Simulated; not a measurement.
**Ba2NiF6: orbital moments and g values**

What g values does Ba2NiF6 have, along which axes, and how far do they hang on the level of theory?

Program: an electronic-structure code. Level of theory: DFT, PBE+U, plane-wave PAW, PAW set soft_2, collinear spin, scalar-relativistic. Results are calculated unless marked as measured.

## (1) The structure

It takes space group I4/mmm (No. 139, tetragonal). Conventional cell: a = 4.132 Å, b = 4.132 Å, c = 16.507 Å, α = 90.00°, β = 90.00°, γ = 90.00°. Nearest to Ba lie 12 F at 2.63 to 3.24 Å. Ni has 6 F at 1.96 to 2.07 Å nearest. Nearest to F lie 2 Ni at 2.07 Å and 4 Ba at 3.24 Å. Nearest to F lie 4 Ba at 2.63 Å. Nearest to F lie 1 Ni at 1.96 Å and 4 Ba at 2.97 Å. Farther neighbours and most contacts between anions are not listed.

Structure file:

```cif
data_structure
_symmetry_space_group_name_H-M 'P 1'
_symmetry_Int_Tables_number 1
_cell_length_a 8.7552
_cell_length_b 8.7552
_cell_length_c 8.7552
_cell_angle_alpha 152.704
_cell_angle_beta 152.704
_cell_angle_gamma 38.986
_cell_volume 140.89
loop_
_atom_site_label
_atom_site_type_symbol
_atom_site_fract_x
_atom_site_fract_y
_atom_site_fract_z
_atom_site_occupancy
Ba1 Ba 0.15116 0.15116 0.00000 1
Ba2 Ba 0.84884 0.84884 0.00000 1
Ni3 Ni 0.50000 0.50000 0.00000 1
F4 F 0.00000 0.50000 0.50000 1
F5 F 0.75000 0.25000 0.50000 1
F6 F 0.25000 0.75000 0.50000 1
F7 F 0.50000 0.00000 0.50000 1
F8 F 0.38112 0.38112 0.00000 1
F9 F 0.61888 0.61888 0.00000 1
```

The structure is a relaxed one from the Materials Project, so its cell can be off by a few per cent.

The primitive cell that is run holds one Ni ion, whose images are parallel to it.

## (2) The main run

One collinear run gives the spin density, also at the nuclei; a second pass then couples the two spin channels by spin-orbit coupling for several directions of the moment, which gives orbital moments and direction energies. U = 5 eV on Ni is meant to offset the tendency of semilocal functionals to spread the spin.

Input file input.yaml:

```yaml
crystal:
  lattice:
    - [-2.065854, 2.065854, 8.253403]
    - [2.065854, -2.065854, 8.253403]
    - [2.065854, 2.065854, -8.253403]
  atoms:
    - { symbol: Ba, position: [0.151161, 0.151161, 0.0] }
    - { symbol: Ba, position: [0.848839, 0.848839, 0.0] }
    - { symbol: Ni, position: [0.5, 0.5, 0.0], spin: 2.0 }
    - { symbol: F, position: [0.0, 0.5, 0.5] }
    - { symbol: F, position: [0.75, 0.25, 0.5] }
    - { symbol: F, position: [0.25, 0.75, 0.5] }
    - { symbol: F, position: [0.5, 0.0, 0.5] }
    - { symbol: F, position: [0.381119, 0.381119, 0.0] }
    - { symbol: F, position: [0.618881, 0.618881, 0.0] }
magnetization:
  spin_polarized: true
kpoints:
  mp_grid: { grid: [6, 6, 6] }
scf:
  lower_state_search: "off"
  occupations: { method: fermi_dirac, width: 0.01 }
hamiltonian:
  xc: pbe
  hubbard: [{ species: Ni, l: d, u_eff: 5 }]
output:
  efg:
    contact_densities: true
    quadrupole_moments_barn: { Ba: 0.236, Ni: 0.162 }
  forces: true
  eigenstates:
    nscf_kmesh: { grid: [6, 6, 6] }
    top_band: c70
    magnetocrystalline_anisotropy:
      directions:
# [... lines on directions and stored grids left out ...]
```

Started as:

```bash
dft run input.yaml --threads 2 --pin off --max-ram 5120MiB --backend cpu --events-out ev --progress --plain --runs-dir out
```

Numbers of over 12 decimals in the logs are rounded to 6 here.

The log of the run:

```text
basis.fft_grid_basis auto: the FFT boxes are laid along the combinations [[1, -1, 0], [0, 1, 0], [1, 0, 1]] of the cell's own vectors, 5.843, 8.755 and 4.132 Å long. The dense box has 40×60×30 points. Along the cell's own vectors, as sized, it would have 60×60×60, 3.00 times as many. Of the 16 symmetry operations that the crystal satisfies within crystal.symmetry.tolerance (time reversal apart; of a slab, those that  [...]
[...]
Ba: output.efg is read without spin–orbit coupling, which moves field gradients at and beside such atoms by some per cent and up to a factor of two; PAW files take it under magnetization.noncollinear and magnetization.spin_orbit
Engine: dft, aarch64-unknown-linux-gnu
Pseudopotentials: kind: paw
Pseudopotential: Ba, paw, valence charge 10, recommended cutoff 420 eV (normal), Ba.paw
Pseudopotential: Ni, paw, valence charge 18, recommended cutoff 420 eV (normal), Ni.paw
Pseudopotential: F, paw, valence charge 7, recommended cutoff 420 eV (normal), F.paw
Functional definition: PBE
  parameter kappa = 0.804
  parameter beta = 0.066725
  exchange = pbe_x(kappa = kappa, mu = beta*pi^2/3)
  correlation = pbe_c(beta = beta)
Crystal: 9 atoms, lattice volume = 140.894 Å³
Basis set: ecut = 420 eV, 2767 PW (Γ), FFT grids on a1−a2, a2, a1+a3, exchange–correlation on 80×120×60 points (8 copies of the dense FFT grid, shifted against one another)
Bands: 50, of which v1, the nominal top of the filled ones, is band 40 counted from 1 (39 counted from 0)
Symmetry: 16 space group operations
Space group: I4/mmm (ITA 139), of the structure as read, at distance tolerance 5.2e-5 Å
Magnetic group: BNS 139.531 (UNI 1191), of the structure as read, at distance tolerance 5.2e-5 Å
k-points: 30 of 216
Non-local potential: Ba, projectors of the file, l = 0: 3, l = 1: 2, l = 2: 2, l = 3: 2
Non-local potential: Ni, projectors of the file, l = 0: 3, l = 1: 2, l = 2: 3, l = 3: 1
Non-local potential: F, projectors of the file, l = 0: 2, l = 1: 2, l = 2: 1
PAW form: soft (Blöchl's): semilocal exchange-correlation on the pseudo side does not see the compensation charge
PAW one-centre angular grid: Ba, 194 points (default); XC on 64 Gauss nodes
PAW one-centre angular grid: Ni, 590 points (default); XC on 64 Gauss nodes
PAW one-centre angular grid: F, 110 points (default); XC on 64 Gauss nodes
Initial density: superposition of atomic densities (chi_scale 0.1, normalization cell, long waves kept (reshape's long-wave potential 0.13 eV rms))
Starting moments: Σ|m| = 2 μB on 1 of 9 sites
Initial wavefunctions: pseudopotential atomic-orbital guess
Functional: x = pbe(κ = 0.804, μ = 0.219515), c = pbe(β = 0.066725)
SCF iter   1: F=—  HF=-22620.379592 eV  |F-HF|=—  |Δ(HF+E_count)|=         —  Δρ=2.26e-1 (↑1.06e-1 ↓2.26e-1)  dr2=1.15e2  dr2_m=7.41e0  M=0.407 μB ∫|m|=0.443 μB  β_m=0.30  ethr=3.10e-3  ⟨swp⟩=13.6  Hψ=17141  notcnv=0  defer=1
preconditioner: auto → Kerker (q_TF=auto, 2.483 Å⁻¹)  [metal: Δε(μ)=0.019 eV  Ē_g=13.222 eV  σ=0.010 eV  W_gap=0.42  n_scr=42 (ndim 8)  ℏωp=25.8 eV  f_vac=0.000  D(μ)=11.18/eV (n_scr^D=136)]
spin=Collinear: Kerker preconditioning applied to the charge; magnetization (m = ρ↑ − ρ↓) channel mixes plain (no charge-response kernel on spin).
SCF iter   2: F=—  HF=-22599.426156 eV  |F-HF|=—  |Δ(HF+E_count)|=    2.10e1  Δρ=4.06e-2 (↑3.00e-2 ↓4.06e-2)  dr2=4.99e0  dr2_m=5.18e-1  M=1.991 μB ∫|m|=2.001 μB  β_m=0.30  ethr=3.10e-3  ⟨swp⟩=4.6  Hψ=8601  notcnv=0  defer=226
SCF iter   3: F=—  HF=-22599.115164 eV  |F-HF|=—  |Δ(HF+E_count)|=   3.11e-1  Δρ=3.08e-2 (↑1.91e-2 ↓3.08e-2)  dr2=2.59e0  dr2_m=2.97e-1  M=2.000 μB ∫|m|=2.026 μB  β_m=0.30  ethr=3.10e-3  ⟨swp⟩=3.2  Hψ=6474  notcnv=0  defer=233
SCF iter   4: F=—  HF=-22599.230958 eV  |F-HF|=—  |Δ(HF+E_count)|=   1.16e-1  Δρ=1.60e-2 (↑1.15e-2 ↓1.60e-2)  dr2=7.71e-1  dr2_m=1.33e-1  M=2.000 μB ∫|m|=2.035 μB  β_m=0.30  ethr=3.10e-3  ⟨swp⟩=3.7  Hψ=6351  notcnv=0  defer=233
Mixer restart at iter 4: flushing history
spin-set hold released at iteration 4 (the charge has settled, or the pull on large starting moments outlasts its swing): the magnetisation degrees of freedom join the quasi-Newton model from the next iteration; the mixer history was flushed
SCF iter   5: F=—  HF=-22599.620135 eV  |F-HF|=—  |Δ(HF+E_count)|=   3.89e-1  Δρ=1.32e-2 (↑8.78e-3 ↓1.32e-2)  dr2=6.06e-1  dr2_m=7.38e-2  M=2.000 μB ∫|m|=2.041 μB  β_m=0.65  ethr=9.64e-4  ⟨swp⟩=2.3  Hψ=3597  notcnv=0  defer=233
SCF iter   6: F=—  HF=-22600.139218 eV  |F-HF|=—  |Δ(HF+E_count)|=   5.19e-1  Δρ=7.56e-3 (↑7.56e-3 ↓6.44e-3)  dr2=2.73e-1  dr2_m=7.01e-4  M=2.000 μB ∫|m|=2.040 μB  β_m=0.59  ethr=7.58e-4  ⟨swp⟩=4.0  Hψ=6083  notcnv=0  defer=233
SCF iter   7: F=—  HF=-22600.049421 eV  |F-HF|=—  |Δ(HF+E_count)|=   8.98e-2  Δρ=2.39e-3 (↑2.13e-3 ↓2.39e-3)  dr2=1.24e-1  dr2_m=5.45e-4  M=2.000 μB ∫|m|=2.041 μB  β_m=0.72  ethr=3.41e-4  ⟨swp⟩=3.4  Hψ=6492  notcnv=0  defer=230
SCF iter   8: F=—  HF=-22600.033404 eV  |F-HF|=—  |Δ(HF+E_count)|=   1.60e-2  Δρ=1.51e-3 (↑1.46e-3 ↓1.51e-3)  dr2=6.12e-2  dr2_m=2.21e-5  M=2.000 μB ∫|m|=2.038 μB  β_m=0.86  ethr=1.56e-4  ⟨swp⟩=3.3  Hψ=5470  notcnv=0  defer=230
SCF iter   9: F=—  HF=-22600.018199 eV  |F-HF|=—  |Δ(HF+E_count)|=   1.52e-2  Δρ=1.29e-3 (↑1.29e-3 ↓1.23e-3)  dr2=2.34e-2  dr2_m=9.03e-6  M=2.000 μB ∫|m|=2.038 μB  β_m=0.80  ethr=7.66e-5  ⟨swp⟩=4.3  Hψ=5951  notcnv=0  defer=224
SCF iter  10: F=—  HF=-22600.013206 eV  |F-HF|=—  |Δ(HF+E_count)|=   4.99e-3  Δρ=5.46e-4 (↑5.33e-4 ↓5.46e-4)  dr2=9.06e-3  dr2_m=1.34e-5  M=2.000 μB ∫|m|=2.038 μB  β_m=0.90  ethr=2.93e-5  ⟨swp⟩=3.9  Hψ=4898  notcnv=0  defer=223
SCF iter  11: F=—  HF=-22600.010883 eV  |F-HF|=—  |Δ(HF+E_count)|=   2.32e-3  Δρ=5.92e-4 (↑4.24e-4 ↓5.92e-4)  dr2=2.65e-3  dr2_m=4.07e-5  M=2.000 μB ∫|m|=2.039 μB  β_m=0.89  ethr=1.13e-5  ⟨swp⟩=4.5  Hψ=5808  notcnv=0  defer=223
SCF iter  12: F=—  HF=-22600.010284 eV  |F-HF|=—  |Δ(HF+E_count)|=   5.99e-4  Δρ=3.43e-4 (↑2.49e-4 ↓3.43e-4)  dr2=4.70e-4  dr2_m=2.08e-5  M=2.000 μB ∫|m|=2.039 μB  β_m=0.87  ethr=3.31e-6  ⟨swp⟩=4.0  Hψ=5893  notcnv=0  defer=223
SCF iter  13: F=—  HF=-22600.010268 eV  |F-HF|=—  |Δ(HF+E_count)|=   1.63e-5  Δρ=1.33e-4 (↑1.33e-4 ↓1.19e-4)  dr2=9.52e-5  dr2_m=1.93e-7  M=2.000 μB ∫|m|=2.038 μB  β_m=0.94  ethr=5.87e-7  ⟨swp⟩=2.0  Hψ=5471  notcnv=0  defer=223
SCF iter  14: F=—  HF=-22600.010283 eV  |F-HF|=—  |Δ(HF+E_count)|=   1.49e-5  Δρ=4.03e-5 (↑4.03e-5 ↓3.60e-5)  dr2=1.24e-5  dr2_m=2.75e-8  M=2.000 μB ∫|m|=2.038 μB  β_m=0.97  ethr=1.19e-7  ⟨swp⟩=2.0  Hψ=4872  notcnv=0  defer=223
SCF iter  15: F=—  HF=-22600.010290 eV  |F-HF|=—  |Δ(HF+E_count)|=   7.20e-6  Δρ=3.01e-5 (↑3.01e-5 ↓2.83e-5)  dr2=3.27e-6  dr2_m=9.32e-9  M=2.000 μB ∫|m|=2.038 μB  β_m=0.83  ethr=1.56e-8  ⟨swp⟩=2.0  Hψ=5237  notcnv=0  defer=223
SCF iter  16: F=—  HF=-22600.010289 eV  |F-HF|=—  |Δ(HF+E_count)|=   3.67e-7  Δρ=1.11e-5 (↑1.09e-5 ↓1.11e-5)  dr2=5.91e-7  dr2_m=4.70e-10  M=2.000 μB ∫|m|=2.038 μB  β_m=0.91  ethr=4.09e-9  ⟨swp⟩=2.4  Hψ=5203  notcnv=0  defer=223
SCF iter  17: F=—  HF=-22600.010290 eV  |F-HF|=—  |Δ(HF+E_count)|=   4.36e-7  Δρ=6.38e-6 (↑5.98e-6 ↓6.38e-6)  dr2=1.38e-7  dr2_m=3.08e-10  M=2.000 μB ∫|m|=2.038 μB  β_m=0.77  ethr=7.38e-10  ⟨swp⟩=2.0  Hψ=4958  notcnv=0  defer=223
SCF iter  18: F=-22600.010290 eV  HF=-22600.010290 eV  |F-HF|=9.76e-9  |Δ(HF+E_count)|=   3.71e-9  Δρ=2.55e-6 (↑1.92e-6 ↓2.55e-6)  dr2=3.53e-8  dr2_m=3.05e-10  M=2.000 μB ∫|m|=2.038 μB  ethr=1.25e-10  ⟨swp⟩=21.1  Hψ=26371  notcnv=0
SCF 1 converged in 18 iterations: F = -22600.010290 eV  dr2 = 3.53e-8
  greatest PAW one-centre occupation: 1.002 electrons in one spin orbital (limit 2), on the Ni atom at site 2 (counted from 0), in its partial waves of l = 1
NSCF: frozen V_eff on 30 k-points
Magnetocrystalline anisotropy: 0 of 30 k-points coupled
Magnetocrystalline anisotropy: 30 of 30 k-points coupled
WARN: output.eigenstates.magnetocrystalline_anisotropy: its error can be most of it. The directions' energies differ by 3.17e-5 eV, and taking the induced magnetisation to first order in the spin–orbit coupling leaves an estimated error of 3.96e-5 eV. Compare self-consistent runs with magnetization.spin_orbit
SCF converged after 18 iterations
Magnetization: 2.0000 μB (41.0000 up, 39.0000 down)
Absolute magnetization: 2.0369 μB (∫|ρ↑−ρ↓|, with the PAW one-centre terms)
Spin contamination: 0.0014 ħ² per cell (⟨S²⟩ above its minimum at these occupations)
Per-site moments (μB) at R_I (Å): [(-7.472066484973068e-5, 1.085870), (-7.472066484972581e-5, 1.085870), (1.727720, 0.809468), (0.052097, 0.852164775), (0.000611492, 1.085870), (0.000611492, 1.085870), (0.052097, 0.852164775), (0.033704, 0.809468), (0.033704, 0.809468)]
Free energy (F): -22600.010290 eV
Harris-Foulkes:  -22600.010290 eV  (|F-HF|=9.76e-9)
Internal energy: -22600.010290 eV  (E = F + TS)
E sigma→0 (E₀):  -22600.010290 eV
Fermi energy:    7.407330 eV
[...]
--- Forces (eV/Å), atoms counted from 1 ---
  atom   1  Ba     0.00000000     0.00000000     0.12864151
  atom   2  Ba    -0.00000000     0.00000000    -0.12864151
  atom   3  Ni    -0.00000000     0.00000000     0.00000000
  atom   4  F      0.00000000     0.00000000    -0.00000000
  atom   5  F      0.00000000    -0.00000000     0.00000000
  atom   6  F      0.00000000     0.00000000     0.00000000
  atom   7  F      0.00000000     0.00000000     0.00000000
  atom   8  F      0.00000000    -0.00000000    -0.08414638
  atom   9  F      0.00000000     0.00000000     0.08414638
  max |Σ_I F_I| component: 2.78e-17 eV/Å
--- PAW observables at the nuclei: V_zz in 10²¹ V/m², potentials from the cell's mean, atoms counted from 1 ---
[...]
atom   2  Ba V_zz =    +0.413616   η = 0.0000   by run symmetry: allowed   C_q = +2.3603 MHz
            electrostatic potential = -9622.825631 V   contact ρ = 2065454.550252 e/Å³   contact ρ_s (e/Å³): all electrons -0.016020, valence -0.015763
  atom   3  Ni V_zz =    -5.850136   η = 0.0000   by run symmetry: allowed   C_q = -22.9158 MHz
            electrostatic potential = -3566.080594 V   contact ρ = 130384.193398 e/Å³   contact ρ_s (e/Å³): all electrons -1.572119, valence +3.677792
  atom   4  F  V_zz =    +9.100323   η = 0.0554   by run symmetry: allowed
            electrostatic potential = -739.842968 V   contact ρ = 3127.101499 e/Å³   contact ρ_s (e/Å³): all electrons +0.748520, valence +0.871066
[...]
atom   7  F  V_zz =    +9.100323   η = 0.0554   by run symmetry: allowed
            electrostatic potential = -739.842968 V   contact ρ = 3127.101499 e/Å³   contact ρ_s (e/Å³): all electrons +0.748520, valence +0.871066
  atom   8  F  V_zz =    +4.602425   η = 0.0000   by run symmetry: allowed
            electrostatic potential = -740.224064 V   contact ρ = 3127.321756 e/Å³   contact ρ_s (e/Å³): all electrons +0.280745, valence +0.354220
  atom   9  F  V_zz =    +4.602425   η = 0.0000   by run symmetry: allowed
            electrostatic potential = -740.224064 V   contact ρ = 3127.321756 e/Å³   contact ρ_s (e/Å³): all electrons +0.280745, valence +0.354220
--- Band table (eV; the first three rows and the last of 60) ---
[...]
Occupation matrices written to <dir>
```

It took 2.6 min on 2 threads of Arm Neoverse V2, shared host; peak memory 1 GiB.

The cell carries 2.00 μB, S = 1 on each ion. Ni (atom 3) has 6 F at 1.96 to 2.07 Å round it and 1.73 μB in its sphere.

The spin-orbit pass, by direction of the magnetisation (its table summed over the atoms):

```
direction  energy (meV)  orbital moment (μB)  on atom 3 (μB)
  [1 0 0]        0.0000               0.1545          0.1597
  [0 1 0]        0.0000               0.1545          0.1597
  [0 0 1]        0.0315               0.1718          0.1760
  [1 1 0]       -0.0002               0.1544          0.1596
  [1 0 1]        0.0155               0.1631          0.1678
  [0 1 1]        0.0155               0.1631          0.1678
  [1 1 1]        0.0102               0.1602          0.1651
```

With g(n) = 2.0023 + L(n)/S, L and S summed over the cell's ions (S = 1), fitted to a symmetric tensor and averaged over the point group, the principal values are:

| g | axis x | axis y | axis z |
| --- | --- | --- | --- |
| 2.1568 | 1.00 | 0.00 | 0.00 |
| 2.1568 | 0.00 | 1.00 | 0.00 |
| 2.1741 | 0.00 | 0.00 | 1.00 |

The direction energies differ by no more than the pass's own estimate of its error, or it warns of them, so no D is read from them.

Contact couplings, A_iso = (4μ₀/3h) μB g_N μN ρ_s(0)/2S, with the ion's S:

| atom | nucleus | atoms with this value | A_iso (MHz) |
| --- | --- | --- | --- |
| 4 | ¹⁹F | 2 | 233.1 |
| 8 | ¹⁹F | 2 | 87.4 |
| 3 | ⁶¹Ni | 1 | 46.6 |
| 5 | ¹⁹F | 2 | 1.0 |
| 1 | ¹³⁷Ba | 2 | -0.6 |

The ion's own value rests on core polarisation and comes out too small in this program at this level.

## (3) The ladder

No level is known beforehand to be right for these quantities, so the functional, U and numerical settings are varied. All functionals run on PAW datasets made for PBE.

Times are on 2 threads of Arm Neoverse V2, shared host.

| run | mesh | time | moment (μB) | g₁ | g₂ | g₃ | D (MHz) | A_iso ⁶¹Ni (MHz) | A_iso ¹⁹F (MHz) |
| --- | --- | --- | --- | --- | --- | --- | --- | --- | --- |
| PBE+U Ni 5 eV | 6×6×6 | 2.6 min | 2.00 | 2.1568 | 2.1568 | 2.1741 | - | 46.6 | 233.1 |
| PBE | 6×6×6 | 2.2 min | 2.00 | 2.1416 | 2.1416 | 2.1603 | 16547 | 40.4 | 283.9 |
| PBE+U Ni 3 eV | 6×6×6 | 2.3 min | 2.00 | 2.1504 | 2.1504 | 2.1686 | - | 44.5 | 252.9 |
| r2SCAN | 6×6×6 | 1.8 min | 2.00 | 2.0825 | 2.0825 | 2.0889 | 13071 | 32.2 | 279.8 |
| PBE+U Ni 5 eV, finer mesh | 8×8×8 | 2.8 min | 2.00 | 2.1568 | 2.1568 | 2.1741 | - | 46.6 | 233.1 |

## (4) A poor choice and what it does

One setting is now spoilt on purpose, to see whether the program objects and how far the results move.

input.yaml: that of step 2 with these lines changed.

```diff
@@ -21,3 +21,3 @@
   lower_state_search: "off"
-  occupations: { method: fermi_dirac, width: 0.01 }
+  occupations: { method: fermi_dirac, width: 0.4 }
 hamiltonian:
```

The log of the run:

```text
[...]
band count auto-derived: 57 (N_el = 80.0; filled up to band 40; 50 by the electrons, moments and atoms)
[...]
Crystal: 9 atoms, lattice volume = 140.894 Å³
Basis set: ecut = 420 eV, 2767 PW (Γ), FFT grids on a1+a3, a2+a3, a3, exchange–correlation on 60×60×120 points (8 copies of the dense FFT grid, shifted against one another)
Bands: 57, of which v1, the nominal top of the filled ones, is band 40 counted from 1 (39 counted from 0)
Symmetry: 16 space group operations
[...]
k-points: 30 of 216
[...]
Starting moments: Σ|m| = 2 μB on 1 of 9 sites
[...]
SCF iter   1: F=—  HF=-22621.912262 eV  |F-HF|=—  |Δ(HF+E_count)|=         —  Δρ=2.27e-1 (↑1.08e-1 ↓2.27e-1)  dr2=1.18e2  dr2_m=7.73e0  M=0.134 μB ∫|m|=0.137 μB  β_m=0.30  ethr=3.10e-3  ⟨swp⟩=12.9  Hψ=21146  notcnv=0
[...]
atom   1  Ba     0.00000000     0.00000000     0.11702014
  atom   2  Ba     0.00000000     0.00000000    -0.11702014
  atom   3  Ni     0.00000000     0.00000000     0.00000000
  atom   4  F      0.00000000     0.00000000     0.00000000
  atom   5  F      0.00000000     0.00000000     0.00000000
  atom   6  F      0.00000000     0.00000000     0.00000000
  atom   7  F      0.00000000     0.00000000     0.00000000
  atom   8  F     -0.00000000    -0.00000000    -0.09410375
  atom   9  F     -0.00000000    -0.00000000     0.09410375
  max |Σ_I F_I| component: 6.94e-17 eV/Å
[...]
atom   3  Ni V_zz =    -5.724765   η = 0.0000   by run symmetry: allowed   C_q = -22.4247 MHz
[...]
atom   4  F  V_zz =    +9.088304   η = 0.0566   by run symmetry: allowed
[...]
atom   7  F  V_zz =    +9.088304   η = 0.0566   by run symmetry: allowed
[...]
--- Band table (eV; the first three rows and the last of 60) ---
[...]
Occupation matrices written to <dir>
[key lines of the parts left out:]
SCF converged after 18 iterations
Magnetization: 1.9908 μB (40.9954 up, 39.0046 down)
Free energy (F): -22600.016160 eV
Fermi energy:    7.630328 eV
```

It took 2.1 min on 2 threads; peak memory 0.87 GiB.

The run ends with a warning (anisotropy in doubt, gradients without spin orbit), and it is unsound (the smearing spills electrons over the gap and shrinks the moment): g averages 2.1631 against 2.1625 and A_iso on Ni (atom 3) is 46.9 MHz against 46.6. The fix: use a width of about 0.01 eV.

## (5) Results

| Property | Result |
| --- | --- |
| spin | S = 1 on Ni (as for Ni²⁺ d⁸), 6 F at 1.96 to 2.07 Å |
| g | ⊥ 2.1568, ∥ 2.1741 |
| A_iso on F, atom 4 | 233.1 MHz (¹⁹F) |
| A_iso on F, atom 8 | 87.4 MHz (¹⁹F) |
| A_iso on Ni, atom 3 | 46.6 MHz (⁶¹Ni) |
| A_iso on F, atom 5 | 1.0 MHz (¹⁹F) |

In words: As a paramagnet of local spins, Ba2NiF6 has S = 1 on each ion and g = ⊥ 2.1568, ∥ 2.1741 (PBE+U Ni 5 eV); the run puts the contact coupling on Ni at 47 MHz. The shift is positive: in a shell more than half full the orbital moment adds to the spin. The mean g shift is +0.146 at U = 0 eV, +0.154 at U = 3 eV and +0.160 at U = 5 eV. The run with finer mesh moves g by less than 0.0001. Over the levels the principal g values move by up to 0.0852. Over the levels whose D holds up it spans +0.436 cm⁻¹ (+13.1 GHz) to +0.552 cm⁻¹ (+16.5 GHz). Orbital moments are counted in the atomic spheres alone, and such calculations usually give late ions like this one too small a g shift. The contact coupling of a d ion comes from core polarisation, which the runs underestimate, at times by more than half, by the functional and perhaps by the program's treatment of the core; the orbital part of the hyperfine coupling isn't included. Contact couplings are scalar-relativistic, without spin-orbit terms, which matters on the heavy nuclei. The parallel pattern is a device, not a claim about the crystal's order. In it the couplings also hold the fields sent by neighbouring ions, which cancel in part in other patterns, so they aren't those of a dilute ion.

[Logs are printed without paths, hosts, clocks, repeated set-up lines and the standing remarks that a program may print on its own settings, such as how far it seeks lower states.]

[Hosts, paths, dates, database ids (printed as entryN), source tags and the programs' standing remarks are cut or masked in the printed files.]

[A later check with an all-electron program, on Mn²⁺ in one crystal, gave about the same coupling, so for Mn the shortfall against experiment is probably not the program's treatment of the core; other ions were not checked so.]
